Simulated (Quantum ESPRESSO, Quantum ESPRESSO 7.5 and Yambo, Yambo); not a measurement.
## A GW chain in Yambo: WS2 (2H monolayer)

How does a plane-wave GW calculation on WS2 (2H monolayer) run from the first input to the gap?

Main program and level: Quantum ESPRESSO 7.5 and Yambo 5.3.0; PBE and many-body steps on it, plane waves.

**The experiments to reproduce.**

- Gap 2.72 eV: quasiparticle gap from STS in WS2 area away from isolated Mo atoms; STS; 87 K; monolayer on graphite (“Microscopic basis for the band engineering of Mo1−xWxS2-based heterojunction”, 2015, pmc:4595798).

- Gap 2.14 eV: transport (quasiparticle) gap of monolayer from electron and hole threshold voltage difference; ionic liquid gated FET transport; 240 K; monolayer (exfoliated monolayer on SiO2/Si covered by DEME-TFSI ionic liquid) (“Mono- and Bilayer WS2 Light-Emitting Transistors”, 2014, arxiv:1403.7551).

- Gap 2.0601 ± 0.0006 eV: optical gap, A:1s exciton energy; sum frequency generation spectroscopy; monolayer (exfoliated monolayer encapsulated in hBN on SiO2/Si, low temperature) (“3D hydrogen-like screening effect on excitons in hBN-encapsulated monolayer transition metal dichalcogenides”, 2024, pmc:11549476).

- Gap 2.73 eV: single-particle (quasiparticle) direct gap at K; two-photon photoluminescence excitation; monolayer (mechanically exfoliated monolayer) (“Exciton Binding Energy of Monolayer WS2”, 2014, arxiv:1403.5108).

- Gap 1.99 eV: optical gap, neutral A exciton PL emission; photoluminescence, 532 nm excitation; monolayer (film from oxide precursor grown in Ar at 800 C, the higher optical quality sample) on Al2O3(0001) (“A Facile Strategy for the Growth of High-Quality Tungsten Disulfide Crystals Mediated by Oxygen-Deficient Oxide Precursors”, 2022, arxiv:2202.11400).

This is a selection; 30 further reports are not listed.

Most raw output is cut from this account.

### Step 1. Starting point

The cell holds 3 atoms: 1 W and 2 S. Cell: a = 3.187 Å, b = 3.187 Å, c = 16.000 Å, α = 90.0°, β = 90.0°, γ = 120.0°. Vacuum lies along c.

The structure was relaxed with PBE. The runs that relaxed it are not among those shown. Spin-orbit coupling is left out unless a step names it.

### Step 2. Ground state

This step: Quantum ESPRESSO 7.5; DFT, PBE, plane waves, norm-conserving pseudopotentials.

The ground-state density comes first.

pw.in reads:

```
&control
  calculation = 'scf'
  prefix = 'x'
  outdir = 'o'
  pseudo_dir = 'pseudo'
/
&system
  ibrav = 0
  nat = 3
  ntyp = 2
  ecutwfc = 62.0
  nbnd = 18
  force_symmorphic = .true.
/
&electrons
  conv_thr = 1e-10
  electron_maxstep = 80
  mixing_beta = 0.5
/
ATOMIC_SPECIES
  W 183.84 W.upf
  S 32.06 S.upf
CELL_PARAMETERS angstrom
  3.1869316859 0.0000000000 0.0000000000
  -1.5934658430 2.7599638001 0.0000000000
  0.0000000000 0.0000000000 16.0000000000
ATOMIC_POSITIONS crystal
  W 0.3333333333 0.6666666667 0.5000000000
  S 0.6666666667 0.3333333333 0.5982131477
  S 0.6666666667 0.3333333333 0.4017868523
K_POINTS automatic
  12 12 1 0 0 0
```

The run is started by

```bash
> OMP_NUM_THREADS=1 mpirun -n 8 pw.x -nk 8 -in pw.in > pw.out
```

The job ended after 10 s (8 MPI ranks of Arm Neoverse V2, shared host; peak memory 0.71 GiB; 79 s of CPU time).

Numbers from this step:

```
total energy               : -2667.1884 eV
gap                        : 1.811 eV
k of the valence top       : 0.3333, 0.3333, 0
k of the conduction bottom : 0.3333, 0.3333, 0
least direct gap           : 1.811 eV
```

The gap is direct, at (0.333, 0.333, 0.000).

### Step 3. Bands along the symmetry lines

The cheap functional maps the bands first; the places of the edges decide which points the dearer methods must see.

pw.in reads:

```
&control
  calculation = 'bands'
  prefix = 'x'
  outdir = 'o'
  pseudo_dir = 'pseudo'
/
&system
  ibrav = 0
  nat = 3
  ntyp = 2
  ecutwfc = 62.0
  nbnd = 19
  force_symmorphic = .true.
/
&electrons
  conv_thr = 1e-9
  electron_maxstep = 80
  diago_full_acc = .true.
  diago_thr_init = 5e-6
/
ATOMIC_SPECIES
  W 183.84 W.upf
  S 32.06 S.upf
CELL_PARAMETERS angstrom
  3.1869316859 0.0000000000 0.0000000000
  -1.5934658430 2.7599638001 0.0000000000
  0.0000000000 0.0000000000 16.0000000000
ATOMIC_POSITIONS crystal
  W 0.3333333333 0.6666666667 0.5000000000
  S 0.6666666667 0.3333333333 0.5982131477
  S 0.6666666667 0.3333333333 0.4017868523
K_POINTS crystal
  25
  0.00000000 0.00000000 0.00000000 1
  0.06250000 0.00000000 0.00000000 1
  0.12500000 0.00000000 0.00000000 1
  0.18750000 0.00000000 0.00000000 1
  0.25000000 0.00000000 0.00000000 1
  0.31250000 0.00000000 0.00000000 1
  0.37500000 0.00000000 0.00000000 1
  0.43750000 0.00000000 0.00000000 1
  0.50000000 0.00000000 0.00000000 1
  0.47916667 0.04166667 0.00000000 1
  0.45833333 0.08333333 0.00000000 1
  0.43750000 0.12500000 0.00000000 1
  0.41666666 0.16666666 0.00000000 1
  0.39583333 0.20833333 0.00000000 1
  0.37500000 0.25000000 0.00000000 1
  0.35416666 0.29166666 0.00000000 1
  0.33333333 0.33333333 0.00000000 1
  0.29166666 0.29166666 0.00000000 1
  0.25000000 0.25000000 0.00000000 1
  0.20833333 0.20833333 0.00000000 1
  0.16666666 0.16666666 0.00000000 1
  0.12500000 0.12500000 0.00000000 1
  0.08333333 0.08333333 0.00000000 1
  0.04166667 0.04166667 0.00000000 1
  0.00000000 0.00000000 0.00000000 1
```

The job ended after 4.2 s (8 MPI ranks; peak memory 0.62 GiB).

This step gave:

```yaml
gap: 1.811 eV
k_of_the_valence_top: 0.3333, 0.3333, 0
k_of_the_conduction_bottom: 0.3333, 0.3333, 0
least_direct_gap: 1.811 eV
```

The gap is 1.811 eV, as in the run before at this level.

The electronic bands at the labelled points (eV, zero at the top of the highest filled band):

```tsv
point	band 10	band 11	band 12	band 13	band 14	band 15	band 16	band 17
Γ	-2.10	-1.62	-1.62	-0.04	2.87	2.87	3.02	3.02
halfway	-2.67	-2.01	-1.65	-0.85	2.31	2.53	3.14	4.07
M	-3.39	-2.12	-1.28	-0.92	2.84	3.28	4.03	4.69
halfway	-3.42	-2.79	-2.14	-0.43	2.52	3.54	3.81	4.75
K	-3.88	-3.23	-2.37	0.00	1.81	3.33	4.01	5.49
halfway	-3.42	-2.27	-1.37	-0.85	2.02	2.78	2.97	4.52
Γ	-2.10	-1.62	-1.62	-0.04	2.87	2.87	3.02	3.02
```

### Step 4. Empty states on the mesh, 6×6×1 mesh, 79 bands

The sums over transitions need many empty states on a uniform mesh; this step solves for them.

pw.in reads:

```
&control
  calculation = 'nscf'
  prefix = 'x'
  outdir = 'o'
  pseudo_dir = 'pseudo'
/
&system
  ibrav = 0
  nat = 3
  ntyp = 2
  ecutwfc = 62.0
  nbnd = 79
  force_symmorphic = .true.
/
&electrons
  conv_thr = 1e-9
  electron_maxstep = 80
  diago_full_acc = .true.
  diago_thr_init = 5e-6
/
ATOMIC_SPECIES
  W 183.84 W.upf
  S 32.06 S.upf
CELL_PARAMETERS angstrom
  3.1869316859 0.0000000000 0.0000000000
  -1.5934658430 2.7599638001 0.0000000000
  0.0000000000 0.0000000000 16.0000000000
ATOMIC_POSITIONS crystal
  W 0.3333333333 0.6666666667 0.5000000000
  S 0.6666666667 0.3333333333 0.5982131477
  S 0.6666666667 0.3333333333 0.4017868523
K_POINTS automatic
  6 6 1 0 0 0
```

The run is started by

```bash
> OMP_NUM_THREADS=1 mpirun -n 8 pw.x -nk 4 -in pw.in > pw.out
```

It took 6.2 s on 8 MPI ranks; peak memory 0.62 GiB.

This step gave:

```yaml
gap: 1.811 eV
k_of_the_valence_top: 0.3333, 0.3333, 0
k_of_the_conduction_bottom: 0.3333, 0.3333, 0
least_direct_gap: 1.811 eV
k_points_computed: 7
lowest_point_of_the_top_converged_band_above_the_valence_top: 32.10 eV
```

On this mesh the gap is 1.811 eV.

### Step 5. Conversion and set-up

This step: Yambo 5.3.0; conversion and set-up on PBE, plane waves, norm-conserving pseudopotentials.

The states are converted to the many-body program's format and the q mesh is built.

The run is started by

```bash
> (cd o/x.save; p2y > p2y.log; mv SAVE ../..); yambo > setup.log
```

### Step 6. Screening and self-energy, 6×6×1 mesh, 79 bands, screening to 108.8 eV

G0W0 replaces the xc potential by the self-energy, built once from these orbitals. Only a window of levels is corrected, while the sums run over the empty bands that the input names.

This step: G0W0 on PBE, plane waves, norm-conserving pseudopotentials.

gw1.in reads:

```
HF_and_locXC
gw0
dyson
ppa
em1d
rim_cut
rim_w
RandQpts= 3000000
RandGvec= 100 RL
CUTGeo= "slab z"
RandGvecW= 9 RL
EXXRLvcs= 62 Ry
VXCRLvcs= 248 Ry
Chimod= "HARTREE"
% BndsRnXp
 1 | 79 |
%
NGsBlkXp= 8 Ry
% LongDrXp
 1 | 1 | 0 |
%
% GbndRnge
 1 | 79 |
%
DysSolver= "n"
ExtendOut
PPAPntXp= 27.21138 eV
% QPkrange
 7 | 7 | 12 | 15 |
 1 | 1 | 12 | 15 |
%
```

The run is started by

```bash
> OMP_NUM_THREADS=2 mpirun -n 4 yambo -F gw1.in -J gw1 -C gw1 > gw1.log
```

Numbers from this step:

```
G0W0 gap on the points computed              : 2.857 eV
starting gap on the mesh                     : 1.811 eV
k of the valence top                         : 0.3333, 0.3333, 0
k of the conduction bottom                   : 0.3333, 0.3333, 0
least direct G0W0 gap on the computed points : 2.857 eV
Z at the valence top                         : 0.7547
Z at the conduction bottom                   : 0.7537
```

The gap on the mesh goes from 1.81 eV to 2.86 eV, a correction of +1.05 eV.

Limits: finite bands, cutoff and mesh; no spin-orbit coupling. v1 is the top filled band, c1 the lowest empty one. Levels before and after the correction, in eV, zero at the valence-band top of each column:

```tsv
	conduction bottom	valence top
Kohn-Sham	1.81	0.00
G0W0	2.86	0.00
```

```tsv
	level	energy (eV)
Kohn-Sham	(0.333 0.333 0) v2	-2.370
Kohn-Sham	(0.333 0.333 0) v1	0.000
Kohn-Sham	(0.333 0.333 0) c1	1.811
Kohn-Sham	(0.333 0.333 0) c2	3.334
G0W0	(0.333 0.333 0) v2	-2.950
G0W0	(0.333 0.333 0) v1	0.000
G0W0	(0.333 0.333 0) c1	2.857
G0W0	(0.333 0.333 0) c2	4.292
```

### Step 7. Where the time went

Times are wall times on the hardware named with each run, good to a factor of about two.

```tsv
step	time	memory (GiB)
ground state	10 s	0.71
bands along the symmetry lines	4.2 s	0.62
empty states on the mesh	6.2 s	0.62
```

### Step 8. Summary of results

```yaml
pbe_gap: 1.81 eV, direct
g0w0_gap_on_the_mesh: 2.86 eV
gw_settings: 6×6×1 mesh, 79 bands, screening to 108.8 eV, Godby-Needs plasmon pole
known_limits: not at the basis limit; no spin-orbit coupling
```

G0W0 moves the gap on the mesh from 1.81 eV to 2.86 eV (+1.05 eV), with Z of 0.75 and 0.75 at the edges. Only 2 of the mesh's irreducible points were corrected, so a valley elsewhere could overtake. The dearest step here is «screening and self-energy». Against experiment, by G0W0@PBE: the gap of 2.86 eV lies +0.14 eV from the measured 2.72 eV (electronic, 87 K, on graphite, 2015); the gap of 2.86 eV lies +0.72 eV from the measured 2.14 eV (transport, 240 K, 2014); the direct gap of 2.86 eV lies +0.80 eV from the measured 2.0601 ± 0.0006 eV (exciton, encapsulated, 2024); the direct gap of 2.86 eV lies +0.13 eV from the measured 2.73 eV (electronic, 2014); the direct gap of 2.86 eV lies +0.87 eV from the measured 1.99 eV (exciton, on Al2O3(0001), 2022). An exciton line or allowed optical edge lies below the quasiparticle gap by the binding energy; a forbidden edge can push the onset above it. The computed sheet is free-standing; a substrate or cover screens it further and lowers both gap and binding, while the exciton line moves little. The calculation has static nuclei and no excitons; a measured gap holds zero-point and thermal motion, which mostly lowers it. A miss this large is more than these effects usually give: the weak screening of a free sheet binds excitons tightly, and optical edges lie far under the quasiparticle gap. With atoms this heavy the missing spin-orbit coupling can matter too. Bands and cutoff are finite, so the gap is not at the basis limit. The miss can reach some tenths of an eV and take either sign; the mesh is an error of its own. In the G0W0 run levels were corrected at 2 k points alone, so a gap called «on the mesh» is the least over those, and an edge elsewhere would be missed.

[Paths, hosts, dates, memory and timing lines, banners, echoed tables and standing remarks are left out of the program output.]

[Logs are printed without paths, hosts, clocks, repeated set-up lines and the standing remarks that a program may print on its own settings, such as how far it seeks lower states.]

[Runs of the session that timed out or met a known fault of the program may be left out.]

[Hosts, paths, dates, database ids (printed as entryN), source tags and the programs' standing remarks are cut or masked in the printed files.]
